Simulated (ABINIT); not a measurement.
**Te2W (P6_3/mmc): G0W0 in ABINIT against the wavefunction cutoff in GW**

Aim: move the wavefunction cutoff in GW of a G0W0 run on Te2W (P6_3/mmc) over a wide range.

Calculated with ABINIT 10.8.3; PBEsol and many-body steps on it, plane waves.

## (1) The starting structure

Symmetry: P6_3/mmc, No. 194, hexagonal system. The conventional cell has a = 3.562 Å, b = 3.562 Å, c = 14.847 Å, α = 90.00°, β = 90.00°, γ = 120.00°. Nearest to Te lie 3 W at 2.73 Å. Nearest to W lie 6 Te at 2.73 Å. Farther neighbours and most contacts between anions are not listed.

The cell and positions are those that the Materials Project relaxed with its own functionals (PBE, PBE+U or r2SCAN), kept fixed. Spin-orbit coupling is left out unless a step names it.

## (2) Screening, 3×3×1 mesh, 139 bands, screening to 106.1 eV

This step: ABINIT 10.8.3; RPA screening on PBEsol, plane waves, norm-conserving pseudopotentials.

The RPA dielectric matrix is built and inverted for each q.

Input file run.abi:

```
acell 3*1.0 Angstrom
rprim 
  3.561546647824 -0.000000000006 0.000000000000
  -1.780773323907 3.084389873782 0.000000000000
  0.000000000000 0.000000000000 14.847225700000
ntypat 2
znucl 52 74
natom 6
typat 1 1 1 1 2 2
xred 
  0.333333333333 0.666666666667 0.870815100000
  0.666666666667 0.333333333333 0.129184900000
  0.666666666667 0.333333333333 0.370815100000
  0.333333333333 0.666666666667 0.629184900000
  0.333333333333 0.666666666667 0.250000000000
  0.666666666667 0.333333333333 0.750000000000
pp_dirpath "pseudos"
pseudos "Te.upf, W.upf"
ecut 34
ngkpt 3 3 1
nshiftk 1
shiftk 0 0 0
kptopt 1
chksymbreak 0
istwfk *1
occopt 1
irdwfk 1
optdriver 3
nband 139
ecuteps 3.9
inclvkb 2
awtr 1
symchi 1
ecutwfn 10.2
indata_prefix "in"
outdata_prefix "out"
tmpdata_prefix "tmp"
```

Launch:

```sh
$ OMP_NUM_THREADS=1 mpirun -n 4 abinit run.abi > log
```

What it wrote:

```text
.Version 10.8.3 of ABINIT. v10.8.2 released Aug 2026.

 Symmetries : space group P6_3/m m c (#194); Bravais hP (primitive hexag.)
[... echo of the input left out ...]
== DATASET  1 ==================================================================
-   mpi_nproc: 4, omp_nthreads: 1 (-1 if OMP is not activated)

--- !DatasetInfo
iteration_state: {dtset: 1, }
dimensions: {natom: 6, nkpt: 3, mband: 139, nsppol: 1, nspinor: 1, nspden: 1, mpw: 1721, }
cutoff_energies: {ecut:  10.2, pawecutdg:  -1.0, }
electrons: {nelect:   9.20000000E+01, charge:   0.00000000E+00, occopt:   1.00000000E+00, tsmear:   1.00000000E-02, }

 SCREENING: Calculation of the susceptibility and dielectric matrices

 Based on a program developped by R.W. Godby, V. Olevano, G. Onida, and L. Reining.
 Incorporated in ABINIT by V. Olevano, G.-M. Rignanese, and M. Torrent.
.Using double precision arithmetic ; gwpc =  8

[... cell and pseudopotentials left out ...]
--------------------------------------------------------------------------------

 ==== K-mesh for the wavefunctions ====
 Number of points in the irreducible wedge :     3
[... list of points left out ...]
 Together with 24 symmetry operations and time-reversal symmetry
 yields     9 points in the full Brillouin Zone.

 ==== Q-mesh for the screening function ====
 Number of points in the irreducible wedge :     3
[... list of points left out ...]
 Together with 24 symmetry operations and time-reversal symmetry
 yields     9 points in the full Brillouin Zone.

 setmesh: FFT mesh size selected  =    15x   15x   72
          total number of points  =        16200

 vcoul_init : cutoff-mode = AUXILIARY_FUNCTION
 q-points for optical limit:   1
     1)      0.000010    0.000020    0.000030

- screening: taking advantage of time-reversal symmetry
- Maximum band index for partially occupied states nbvw = 46
- Remaining bands to be divided among processors   nbcw = 93
- Number of bands treated by each node ~23

 Number of electrons calculated from density =   87.6473; Expected =   92.0000
 average of density, n =  0.079632
 r_s =    1.4419
 omega_plasma =   27.2207 [eV]

 calculating chi0 at frequencies [eV] :
  1    0.000000E+00    0.000000E+00
  2    0.000000E+00    2.722074E+01

--------------------------------------------------------------------------------
  q-point number  1        q = ( 0.000000, 0.000000, 0.000000) [r.l.u.]
--------------------------------------------------------------------------------
[... chi0 elements left out ...]
 For q-point:  0.000010 0.000020 0.000030
  dielectric constant =  27.4977
  dielectric constant without local fields =  31.8914

  Average fulfillment of the sum rule on Im[epsilon] for q-point    1 :     67.98  [%]
[... wings left out ...]
  q-point number  2        q = ( 0.333333, 0.000000, 0.000000) [r.l.u.]
--------------------------------------------------------------------------------
[... chi0 elements left out ...]
  Average fulfillment of the sum rule on Im[epsilon] for q-point    2 :     57.33  [%]

 [... 1 further q-points ...]
```

Elapsed: 7.9 s, on 4 MPI ranks of AMD EPYC 9R45, shared host; peak memory 0.61 GiB; 31 s of CPU time.

This step gave:

```
ε∞ with local fields, on this mesh, along the program's q direction : 27.50
the same without local fields                                       : 31.89
plasma frequency                                                    : 27.22 eV
plane waves in the screening matrix                                 : 367
```

Local fields lower ε∞ by 14 %. On a Γ-centred mesh this coarse the value itself is usually too large, while a short band sum pulls it down.

## (3) 10.2 Ha

This step: G0W0 on PBEsol, plane waves, norm-conserving pseudopotentials.

Changes to run.abi since step 2:

```diff
@@ -27,8 +27,17 @@
 irdwfk 1
-optdriver 3
+optdriver 4
 nband 139
+gwcalctyp 0
+ecutsigx 10.2
+symsigma 1
+nkptgw 2
+kptgw 
+  0.3333333333 0.3333333333 0.0000000000
+  0.0000000000 0.0000000000 0.0000000000
+bdgw 
+  45 48
+  45 48
 ecuteps 3.9
-inclvkb 2
-awtr 1
-symchi 1
+irdscr 1
+ppmodel 1
 ecutwfn 10.2
```

What it wrote:

```text
.Version 10.8.3 of ABINIT. v10.8.2 released Aug 2026.

 Symmetries : space group P6_3/m m c (#194); Bravais hP (primitive hexag.)
[... echo of the input left out ...]
== DATASET  1 ==================================================================
-   mpi_nproc: 4, omp_nthreads: 1 (-1 if OMP is not activated)

--- !DatasetInfo
iteration_state: {dtset: 1, }
dimensions: {natom: 6, nkpt: 3, mband: 139, nsppol: 1, nspinor: 1, nspden: 1, mpw: 1721, }
cutoff_energies: {ecut:  10.2, pawecutdg:  -1.0, }
electrons: {nelect:   9.20000000E+01, charge:   0.00000000E+00, occopt:   1.00000000E+00, tsmear:   1.00000000E-02, }

 SIGMA: Calculation of the GW corrections

 Based on a program developped by R.W. Godby, V. Olevano, G. Onida, and L. Reining.
 Incorporated in ABINIT by V. Olevano, G.-M. Rignanese, and M. Torrent.
.Using double precision arithmetic ; gwpc =  8

[... cell and pseudopotentials left out ...]
--------------------------------------------------------------------------------

 ==== K-mesh for the wavefunctions ====
 Number of points in the irreducible wedge :     3
[... list of points left out ...]
 Together with 24 symmetry operations and time-reversal symmetry
 yields     9 points in the full Brillouin Zone.

 ==== Q-mesh for screening function ====
 Number of points in the irreducible wedge :     3
[... list of points left out ...]
 Together with 24 symmetry operations and time-reversal symmetry
 yields     9 points in the full Brillouin Zone.

 vcoul_init : cutoff-mode = AUXILIARY_FUNCTION
 q-points for optical limit:   1
     1)      0.000010    0.000020    0.000030
 setmesh: FFT mesh size selected  =    20x   20x   90
          total number of points  =        36000

 Number of electrons calculated from density =   87.6473; Expected =   92.0000
 average of density, n =  0.079632
 r_s =    1.4419
 omega_plasma =   27.2207 [eV]

 === KS Band Gaps ===
  >>>> For spin  1
   Minimum direct gap =   0.9399 [eV], located at k-point      :   0.3333  0.3333  0.0000
   Fundamental gap    =   0.9399 [eV], Top of valence bands at :   0.3333  0.3333  0.0000
                                       Bottom of conduction at :   0.3333  0.3333  0.0000
 SIGMA fundamental parameters:
 PLASMON POLE MODEL  1
 number of plane-waves for SigmaX                 1721
 number of plane-waves for SigmaC and W            367
 number of plane-waves for wavefunctions          1721
 number of bands                                   139
 number of independent spin polarizations            1
 number of spinorial components                      1
 number of k-points in IBZ                           3
 number of q-points in IBZ                           3
 number of symmetry operations                      24
 number of k-points in BZ                            9
 number of q-points in BZ                            9
 number of frequencies for dSigma/dE                 9
 frequency step for dSigma/dE [eV]                0.25
 number of omega for Sigma on real axis              0
 max omega for Sigma on real axis  [eV]           0.00
 zcut for avoiding poles [eV]                     0.10

 EPSILON^-1 parameters (SCR file):
 dimension of the eps^-1 matrix on file            367
 dimension of the eps^-1 matrix used               367
 number of plane-waves for wavefunctions          1721
 number of bands                                   139
 number of q-points in IBZ                           3
 number of frequencies                               2
 number of real frequencies                          1
 number of imag frequencies                          1

 matrix elements of self-energy operator (all in [eV])

 Perturbative Calculation

--- !SelfEnergy_ee
iteration_state: {dtset: 1, }
kpoint     : [   0.333,    0.333,    0.000, ]
spin       : 1
KS_gap     :    0.940
QP_gap     :    1.560
Delta_QP_KS:    0.620
data: !SigmaeeData |
     Band     E0 <VxcDFT>   SigX SigC(E0)      Z dSigC/dE  Sig(E)    E-E0       E
       45   7.170 -14.386 -15.238   1.509   0.776  -0.289 -13.876   0.510   7.679
       46   7.325 -14.895 -15.707   1.519   0.775  -0.291 -14.348   0.547   7.872
       47   8.264 -15.465 -10.374  -3.573   0.769  -0.300 -14.298   1.167   9.432
       48   8.264 -15.465 -10.374  -3.573   0.769  -0.300 -14.298   1.167   9.432

--- !SelfEnergy_ee
iteration_state: {dtset: 1, }
kpoint     : [   0.000,    0.000,    0.000, ]
spin       : 1
KS_gap     :    3.025
QP_gap     :    2.893
Delta_QP_KS:   -0.132
data: !SigmaeeData |
     Band     E0 <VxcDFT>   SigX SigC(E0)      Z dSigC/dE  Sig(E)    E-E0       E
       45   6.480 -13.753 -14.439   1.334   0.777  -0.286 -13.249   0.504   6.983
       46   7.256 -14.978 -15.387   1.152   0.777  -0.286 -14.401   0.577   7.833
       47  10.281 -14.007 -10.350  -3.095   0.792  -0.262 -13.561   0.446  10.727
       48  10.281 -14.007 -10.350  -3.095   0.792  -0.262 -13.561   0.446  10.727

== END DATASET(S) ==============================================================
================================================================================

 -outvars: echo values of variables after computation  --------
           etotal      0.0000000000E+00
            nband         139
             nkpt           3
          spgroup         194
 [... the other variables as echoed above ...]

 Calculation completed.
```

Wall time 6.4 s (4 MPI ranks); peak memory 0.53 GiB.

Numbers from this step:

| Property | Result |
| --- | --- |
| G0W0 gap on the points computed | 1.560 eV |
| starting gap on the mesh | 0.9399 eV |
| k of the valence top | 0.3333, 0.3333, 0 |
| k of the conduction bottom | 0.3333, 0.3333, 0 |
| Z at the valence top | 0.775 |
| Z at the conduction bottom | 0.769 |
| least direct G0W0 gap on the computed points | 1.560 eV |

## (4) Screening, 3×3×1 mesh, 139 bands, screening to 106.1 eV

This step: RPA screening on PBEsol, plane waves, norm-conserving pseudopotentials.

Changes to run.abi since step 3:

```diff
@@ -27,18 +27,9 @@
 irdwfk 1
-optdriver 4
+optdriver 3
 nband 139
-gwcalctyp 0
-ecutsigx 10.2
-symsigma 1
-nkptgw 2
-kptgw 
-  0.3333333333 0.3333333333 0.0000000000
-  0.0000000000 0.0000000000 0.0000000000
-bdgw 
-  45 48
-  45 48
 ecuteps 3.9
-irdscr 1
-ppmodel 1
-ecutwfn 10.2
+inclvkb 2
+awtr 1
+symchi 1
+ecutwfn 17
 indata_prefix "in"
```

What it wrote:

```text
.Version 10.8.3 of ABINIT. v10.8.2 released Aug 2026.

 Symmetries : space group P6_3/m m c (#194); Bravais hP (primitive hexag.)
[... echo of the input left out ...]
== DATASET  1 ==================================================================
-   mpi_nproc: 4, omp_nthreads: 1 (-1 if OMP is not activated)

--- !DatasetInfo
iteration_state: {dtset: 1, }
dimensions: {natom: 6, nkpt: 3, mband: 139, nsppol: 1, nspinor: 1, nspden: 1, mpw: 3693, }
cutoff_energies: {ecut:  17.0, pawecutdg:  -1.0, }
electrons: {nelect:   9.20000000E+01, charge:   0.00000000E+00, occopt:   1.00000000E+00, tsmear:   1.00000000E-02, }

 SCREENING: Calculation of the susceptibility and dielectric matrices

 Based on a program developped by R.W. Godby, V. Olevano, G. Onida, and L. Reining.
 Incorporated in ABINIT by V. Olevano, G.-M. Rignanese, and M. Torrent.
.Using double precision arithmetic ; gwpc =  8

[... cell and pseudopotentials left out ...]
--------------------------------------------------------------------------------

 ==== K-mesh for the wavefunctions ====
 Number of points in the irreducible wedge :     3
[... list of points left out ...]
 Together with 24 symmetry operations and time-reversal symmetry
 yields     9 points in the full Brillouin Zone.

 ==== Q-mesh for the screening function ====
 Number of points in the irreducible wedge :     3
[... list of points left out ...]
 Together with 24 symmetry operations and time-reversal symmetry
 yields     9 points in the full Brillouin Zone.

 setmesh: FFT mesh size selected  =    15x   15x   80
          total number of points  =        18000

 vcoul_init : cutoff-mode = AUXILIARY_FUNCTION
 q-points for optical limit:   1
     1)      0.000010    0.000020    0.000030

- screening: taking advantage of time-reversal symmetry
- Maximum band index for partially occupied states nbvw = 46
- Remaining bands to be divided among processors   nbcw = 93
- Number of bands treated by each node ~23

 Number of electrons calculated from density =   91.5541; Expected =   92.0000
 average of density, n =  0.083182
 r_s =    1.4211
 omega_plasma =   27.8208 [eV]

 calculating chi0 at frequencies [eV] :
  1    0.000000E+00    0.000000E+00
  2    0.000000E+00    2.782079E+01

--------------------------------------------------------------------------------
  q-point number  1        q = ( 0.000000, 0.000000, 0.000000) [r.l.u.]
--------------------------------------------------------------------------------
[... chi0 elements left out ...]
 For q-point:  0.000010 0.000020 0.000030
  dielectric constant =  27.6402
  dielectric constant without local fields =  32.0482

  Average fulfillment of the sum rule on Im[epsilon] for q-point    1 :     59.95  [%]
[... wings left out ...]
  q-point number  2        q = ( 0.333333, 0.000000, 0.000000) [r.l.u.]
--------------------------------------------------------------------------------
[... chi0 elements left out ...]
  Average fulfillment of the sum rule on Im[epsilon] for q-point    2 :     54.62  [%]

 [... 1 further q-points ...]
```

Wall time 12 s (4 MPI ranks); peak memory 0.75 GiB.

This step gave:

* ε∞ with local fields, on this mesh, along the program's q direction: 27.64
* the same without local fields: 32.05
* plasma frequency: 27.82 eV
* plane waves in the screening matrix: 367

## (5) 17 Ha

The self-energy is evaluated for the states that the input lists, and the levels follow from it, in one-shot runs by the linearised quasiparticle equation.

This step: G0W0 on PBEsol, plane waves, norm-conserving pseudopotentials.

Changes to run.abi since step 4:

```diff
@@ -27,8 +27,17 @@
 irdwfk 1
-optdriver 3
+optdriver 4
 nband 139
+gwcalctyp 0
+ecutsigx 17
+symsigma 1
+nkptgw 2
+kptgw 
+  0.3333333333 0.3333333333 0.0000000000
+  0.0000000000 0.0000000000 0.0000000000
+bdgw 
+  45 48
+  45 48
 ecuteps 3.9
-inclvkb 2
-awtr 1
-symchi 1
+irdscr 1
+ppmodel 1
 ecutwfn 17
```

What it wrote:

```text
.Version 10.8.3 of ABINIT. v10.8.2 released Aug 2026.

 Symmetries : space group P6_3/m m c (#194); Bravais hP (primitive hexag.)
[... echo of the input left out ...]
== DATASET  1 ==================================================================
-   mpi_nproc: 4, omp_nthreads: 1 (-1 if OMP is not activated)

--- !DatasetInfo
iteration_state: {dtset: 1, }
dimensions: {natom: 6, nkpt: 3, mband: 139, nsppol: 1, nspinor: 1, nspden: 1, mpw: 3693, }
cutoff_energies: {ecut:  17.0, pawecutdg:  -1.0, }
electrons: {nelect:   9.20000000E+01, charge:   0.00000000E+00, occopt:   1.00000000E+00, tsmear:   1.00000000E-02, }

 SIGMA: Calculation of the GW corrections

 Based on a program developped by R.W. Godby, V. Olevano, G. Onida, and L. Reining.
 Incorporated in ABINIT by V. Olevano, G.-M. Rignanese, and M. Torrent.
.Using double precision arithmetic ; gwpc =  8

[... cell and pseudopotentials left out ...]
--------------------------------------------------------------------------------

 ==== K-mesh for the wavefunctions ====
 Number of points in the irreducible wedge :     3
[... list of points left out ...]
 Together with 24 symmetry operations and time-reversal symmetry
 yields     9 points in the full Brillouin Zone.

 ==== Q-mesh for screening function ====
 Number of points in the irreducible wedge :     3
[... list of points left out ...]
 Together with 24 symmetry operations and time-reversal symmetry
 yields     9 points in the full Brillouin Zone.

 vcoul_init : cutoff-mode = AUXILIARY_FUNCTION
 q-points for optical limit:   1
     1)      0.000010    0.000020    0.000030
 setmesh: FFT mesh size selected  =    24x   24x  108
          total number of points  =        62208

 Number of electrons calculated from density =   91.5541; Expected =   92.0000
[...]
number of omega for Sigma on real axis              0
 max omega for Sigma on real axis  [eV]           0.00
 zcut for avoiding poles [eV]                     0.10

 EPSILON^-1 parameters (SCR file):
 dimension of the eps^-1 matrix on file            367
 dimension of the eps^-1 matrix used               367
 number of plane-waves for wavefunctions          3689
 number of bands                                   139
 number of q-points in IBZ                           3
 number of frequencies                               2
 number of real frequencies                          1
 number of imag frequencies                          1

 matrix elements of self-energy operator (all in [eV])

 Perturbative Calculation

--- !SelfEnergy_ee
iteration_state: {dtset: 1, }
kpoint     : [   0.333,    0.333,    0.000, ]
spin       : 1
KS_gap     :    0.940
QP_gap     :    1.573
Delta_QP_KS:    0.633
data: !SigmaeeData |
     Band     E0 <VxcDFT>   SigX SigC(E0)      Z dSigC/dE  Sig(E)    E-E0       E
       45   7.170 -14.373 -15.376   1.495   0.777  -0.287 -13.991   0.382   7.552
       46   7.325 -14.873 -15.840   1.504   0.776  -0.289 -14.456   0.417   7.742
       47   8.264 -15.546 -10.589  -3.596   0.772  -0.296 -14.495   1.050   9.315
[...]
--- !SelfEnergy_ee
iteration_state: {dtset: 1, }
kpoint     : [   0.000,    0.000,    0.000, ]
spin       : 1
KS_gap     :    3.025
QP_gap     :    2.917
Delta_QP_KS:   -0.108
data: !SigmaeeData |
     Band     E0 <VxcDFT>   SigX SigC(E0)      Z dSigC/dE  Sig(E)    E-E0       E
[...]
47  10.281 -13.936 -10.375  -3.114   0.793  -0.261 -13.581   0.355  10.636
       48  10.281 -13.936 -10.375  -3.114   0.793  -0.261 -13.581   0.355  10.636

== END DATASET(S) ==============================================================
================================================================================

 -outvars: echo values of variables after computation  --------
           etotal      0.0000000000E+00
            nband         139
             nkpt           3
          spgroup         194
 [... the other variables as echoed above ...]

 Calculation completed.
```

The job ended after 7 s (4 MPI ranks; peak memory 0.66 GiB).

Numbers from this step:

```yaml
g0w0_gap_on_the_points_computed: 1.573 eV
starting_gap_on_the_mesh: 0.9399 eV
k_of_the_valence_top: 0.3333, 0.3333, 0
k_of_the_conduction_bottom: 0.3333, 0.3333, 0
z_at_the_valence_top: 0.776
z_at_the_conduction_bottom: 0.772
least_direct_g0w0_gap_on_the_computed_points: 1.573 eV
```

The gap on the mesh goes from 0.94 eV to 1.57 eV, a correction of +0.63 eV.

(Continued in part 2 of 2.)

[Paths, hosts, dates, memory and timing lines, banners, echoed tables and standing remarks are left out of the program output.]

[Logs are printed without paths, hosts, clocks, repeated set-up lines and the standing remarks that a program may print on its own settings, such as how far it seeks lower states.]

[Runs of the session that timed out or met a known fault of the program may be left out.]

[Hosts, paths, dates, database ids (printed as entryN), source tags and the programs' standing remarks are cut or masked in the printed files.]

[G0W0 gaps are taken among the corrected bands and points alone; a level outside them can change the order at an edge.]

[Where the unnamed code stands beside ABINIT at settings called matched, ABINIT's density can come from a denser mesh and the files from another edition; pairs whose starting gaps differed by over 0.03 eV were left out, so agreement reads better than it is.]
